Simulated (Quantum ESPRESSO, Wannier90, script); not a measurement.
# TB2J couplings of FeSb against self-consistent energies, part 2 of 2

How well do couplings taken about one state of FeSb predict the energy of another order?

Quantum ESPRESSO, Wannier90 and TB2J; PBE, plane waves, collinear spins.

So far. Step 2 (Self-consistent run): The run ends ferromagnetic, in the typed pattern. Step 7 (Couplings by TB2J, mesh 7×7×5): A run on the coarser mesh 5×5×3 gave -9.78 meV for the first shell, so the couplings aren't converged in the mesh.

The database entry behind the starting cell differs from later determinations by our own check (0.1 to 0.3 % short, probably kX units), so it need not match the best structure at ambient conditions.

**8. Order with parallel moments ++**

Level of this step: PBE plane-wave DFT, collinear spins, PseudoDojo norm-conserving scalar-relativistic potentials (Quantum ESPRESSO).

Each order is converged on its own, with no rigid moments, to test what the couplings predict.

Contents of order.in:

```
&control
  calculation = 'scf', prefix = 'w', outdir = './tmp', pseudo_dir = './pseudo'
/
&system
  ibrav = 0, nat = 4, ntyp = 2
  ecutwfc = 68
  occupations = 'smearing', smearing = 'fd', degauss = 0.003675
  nspin = 2
  starting_magnetization(1) = 0.262
/
&electrons
  conv_thr = 1e-07, mixing_beta = 0.25, mixing_mode = 'local-TF', electron_maxstep = 100
/
CELL_PARAMETERS angstrom
 4.06000000 0.00000000 0.00000000
 -2.03000000 3.51606314 0.00000000
 0.00000000 0.00000000 5.13000000
ATOMIC_SPECIES
 Fe 1.0 Fe.upf
 Sb 1.0 Sb.upf
ATOMIC_POSITIONS crystal
 Fe 0.00000000 0.00000000 0.00000000
 Fe 0.00000000 0.00000000 0.50000000
 Sb 0.33333333 0.66666667 0.25000000
 Sb 0.66666667 0.33333333 0.75000000
K_POINTS automatic
 9 9 6 0 0 0
```

On the command line:

```
$ OMP_NUM_THREADS=1 mpirun -n 4 pw.x -nk 4 -in order.in > order.out
```

The program printed:

```text
[excerpt: banner, timings and solver notes left out]
[banner, memory and clock lines left out]
     bravais-lattice index     =            0
     lattice parameter (alat)  =       7.6723  a.u.
     unit-cell volume          =     494.1931 (a.u.)^3
     number of atoms/cell      =            4
     number of atomic types    =            2
     number of electrons       =        62.00
[...]
xc contribution           =    -162.24258053 Ry
     ewald contribution        =    -540.14003545 Ry
     total magnetization       =     3.47 Bohr mag/cell
     absolute magnetization    =     4.18 Bohr mag/cell
     convergence has been achieved in  13 iterations
     XML data file, charge density, pseudopotentials, collected wavefunctions
                                        0.00s GPU  (    1337 calls)
                                        0.00s GPU  (    1337 calls)
[key lines of the parts left out:]
!    total energy              =    -865.08108871 Ry
the Fermi energy is    14.7209 ev
```

Elapsed: 1.8 min, on 4 MPI ranks of Arm Neoverse V1, shared host; 7.3 min of CPU time.

The typed signs were kept, and the largest moment is 1.87 μB.

**9. Order antiferro q=(0,1/2,0) +−−+**

The next order is run with the same settings on a mesh of roughly like spacing.

Contents of order.in:

```
&control
  calculation = 'scf', prefix = 'w', outdir = './tmp', pseudo_dir = './pseudo'
/
&system
  ibrav = 0, nat = 8, ntyp = 3
  ecutwfc = 68
  occupations = 'smearing', smearing = 'fd', degauss = 0.003675
  nspin = 2
  starting_magnetization(1) = 0.262
  starting_magnetization(2) = -0.262
/
&electrons
  conv_thr = 1e-07, mixing_beta = 0.25, mixing_mode = 'local-TF', electron_maxstep = 100
/
CELL_PARAMETERS angstrom
 4.06000000 0.00000000 0.00000000
 -4.06000000 7.03212628 0.00000000
 0.00000000 0.00000000 5.13000000
ATOMIC_SPECIES
 Fe1 1.0 Fe.upf
 Fe2 1.0 Fe.upf
 Sb 1.0 Sb.upf
ATOMIC_POSITIONS crystal
 Fe1 0.00000000 0.00000000 0.00000000
 Fe2 0.00000000 0.50000000 0.00000000
 Fe2 0.00000000 0.00000000 0.50000000
 Fe1 0.00000000 0.50000000 0.50000000
 Sb 0.33333333 0.33333333 0.25000000
 Sb 0.33333333 0.83333333 0.25000000
 Sb 0.66666667 0.16666667 0.75000000
 Sb 0.66666667 0.66666667 0.75000000
K_POINTS automatic
 10 5 6 0 0 0
```

The program printed:

```text
[excerpt: banner, timings and solver notes left out]
[banner, memory and clock lines left out]
     bravais-lattice index     =            0
     lattice parameter (alat)  =       7.6723  a.u.
     unit-cell volume          =     988.3862 (a.u.)^3
     number of atoms/cell      =            8
     number of atomic types    =            3
     number of electrons       =       124.00
[...]
xc contribution           =    -324.52442544 Ry
     ewald contribution        =   -1080.28007090 Ry
     total magnetization       =    -0.00 Bohr mag/cell
     absolute magnetization    =     8.78 Bohr mag/cell
     convergence has been achieved in  15 iterations
     XML data file, charge density, pseudopotentials, collected wavefunctions
                                        0.00s GPU  (    2468 calls)
                                        0.00s GPU  (    2468 calls)
[key lines of the parts left out:]
!    total energy              =   -1730.12268184 Ry
the Fermi energy is    14.7600 ev
```

It took 15 min on 4 MPI ranks; 59 min of CPU time.

The typed signs were kept, and the largest moment is 1.98 μB.

**10. Order antiferro q=(0,1/2,0) +−+−**

The next order is run with the same settings on a mesh of roughly like spacing.

order.in: that of step 9 with these lines changed.

```diff
@@ -25,4 +25,4 @@
  Fe2 0.00000000 0.50000000 0.00000000
- Fe2 0.00000000 0.00000000 0.50000000
- Fe1 0.00000000 0.50000000 0.50000000
+ Fe1 0.00000000 0.00000000 0.50000000
+ Fe2 0.00000000 0.50000000 0.50000000
  Sb 0.33333333 0.33333333 0.25000000
```

The program printed:

```text
[excerpt: banner, timings and solver notes left out]
[banner, memory and clock lines left out]
     bravais-lattice index     =            0
     lattice parameter (alat)  =       7.6723  a.u.
     unit-cell volume          =     988.3862 (a.u.)^3
     number of atoms/cell      =            8
     number of atomic types    =            3
     number of electrons       =       124.00
[...]
xc contribution           =    -324.54683042 Ry
     ewald contribution        =   -1080.28007090 Ry
     total magnetization       =    -0.00 Bohr mag/cell
     absolute magnetization    =     8.92 Bohr mag/cell
     convergence has been achieved in  13 iterations
     XML data file, charge density, pseudopotentials, collected wavefunctions
                                        0.00s GPU  (    2203 calls)
                                        0.00s GPU  (    2203 calls)
[key lines of the parts left out:]
!    total energy              =   -1730.18121091 Ry
the Fermi energy is    14.7624 ev
```

The job ended after 13 min (4 MPI ranks; 53 min of CPU time).

The typed signs were kept, and the largest moment is 2.03 μB.

**11. Prediction against energy**

With E = −Σ J e·e over ordered pairs, the couplings give each order's energy by summing J times the product of the signs. Wavevectors q are fractions of the reciprocal vectors of the primitive cell. Both columns are counted from the first order, in meV a magnetic atom.

```
                     order  largest moment (μB)  self-consistent  from the couplings
                  ferro ++                 1.87              0.0                 0.0
antiferro q=(0,1/2,0) +−−+                 1.98            134.3               -87.8
antiferro q=(0,1/2,0) +−+−                 2.03            -64.7               -62.4
```

**12. What came out**

```json
{
  "energy of antiferro q=(0,1/2,0) +−−+ above the first order": "134.3 meV self-consistent, -87.8 meV from the couplings",
  "energy of antiferro q=(0,1/2,0) +−+− above the first order": "-64.7 meV self-consistent, -62.4 meV from the couplings"
}
```

For antiferro q=(0,1/2,0) +−−+ the couplings predict -87.8 meV and the self-consistent runs give 134.3 meV, the opposite sign. For antiferro q=(0,1/2,0) +−+− the couplings predict -62.4 meV and the self-consistent runs give -64.7 meV, a ratio of 0.96. Of the orders run, antiferro q=(0,1/2,0) +−+− lies lowest, which the couplings don't find. The couplings aren't converged in the mesh, so the ratios are rough. Bonds that symmetry makes equal differ by up to 98 % of the largest coupling, so the Wannier model or TB2J's handling of it breaks the symmetry, and the couplings are unreliable; the predicted energies can change with the choice among symmetry-equal directions of an order. The couplings reach to 7.7 Å, describe small rotations about one state, and rest on the on-site splitting alone; TB2J also has known faults with misplaced Wannier centres. Other orders than these were not tried.

[Logs and program files are shortened in this print: banners, set-up blocks, solver, clock and traceback lines can be left out without a mark of their own.]

[Logs are printed without paths, hosts, clocks, repeated set-up lines and the standing remarks that a program may print on its own settings, such as how far it seeks lower states.]

[Hosts, paths, dates, database ids (printed as entryN), source tags and the programs' standing remarks are cut or masked in the printed files.]

[Where a cell is said to come from a database of computed structures, the database is the Materials Project.]

[Lattice constants of own cells that a recipe calls measured were typed without a cited source.]

[This study's Quantum ESPRESSO runs used version 7.5.]
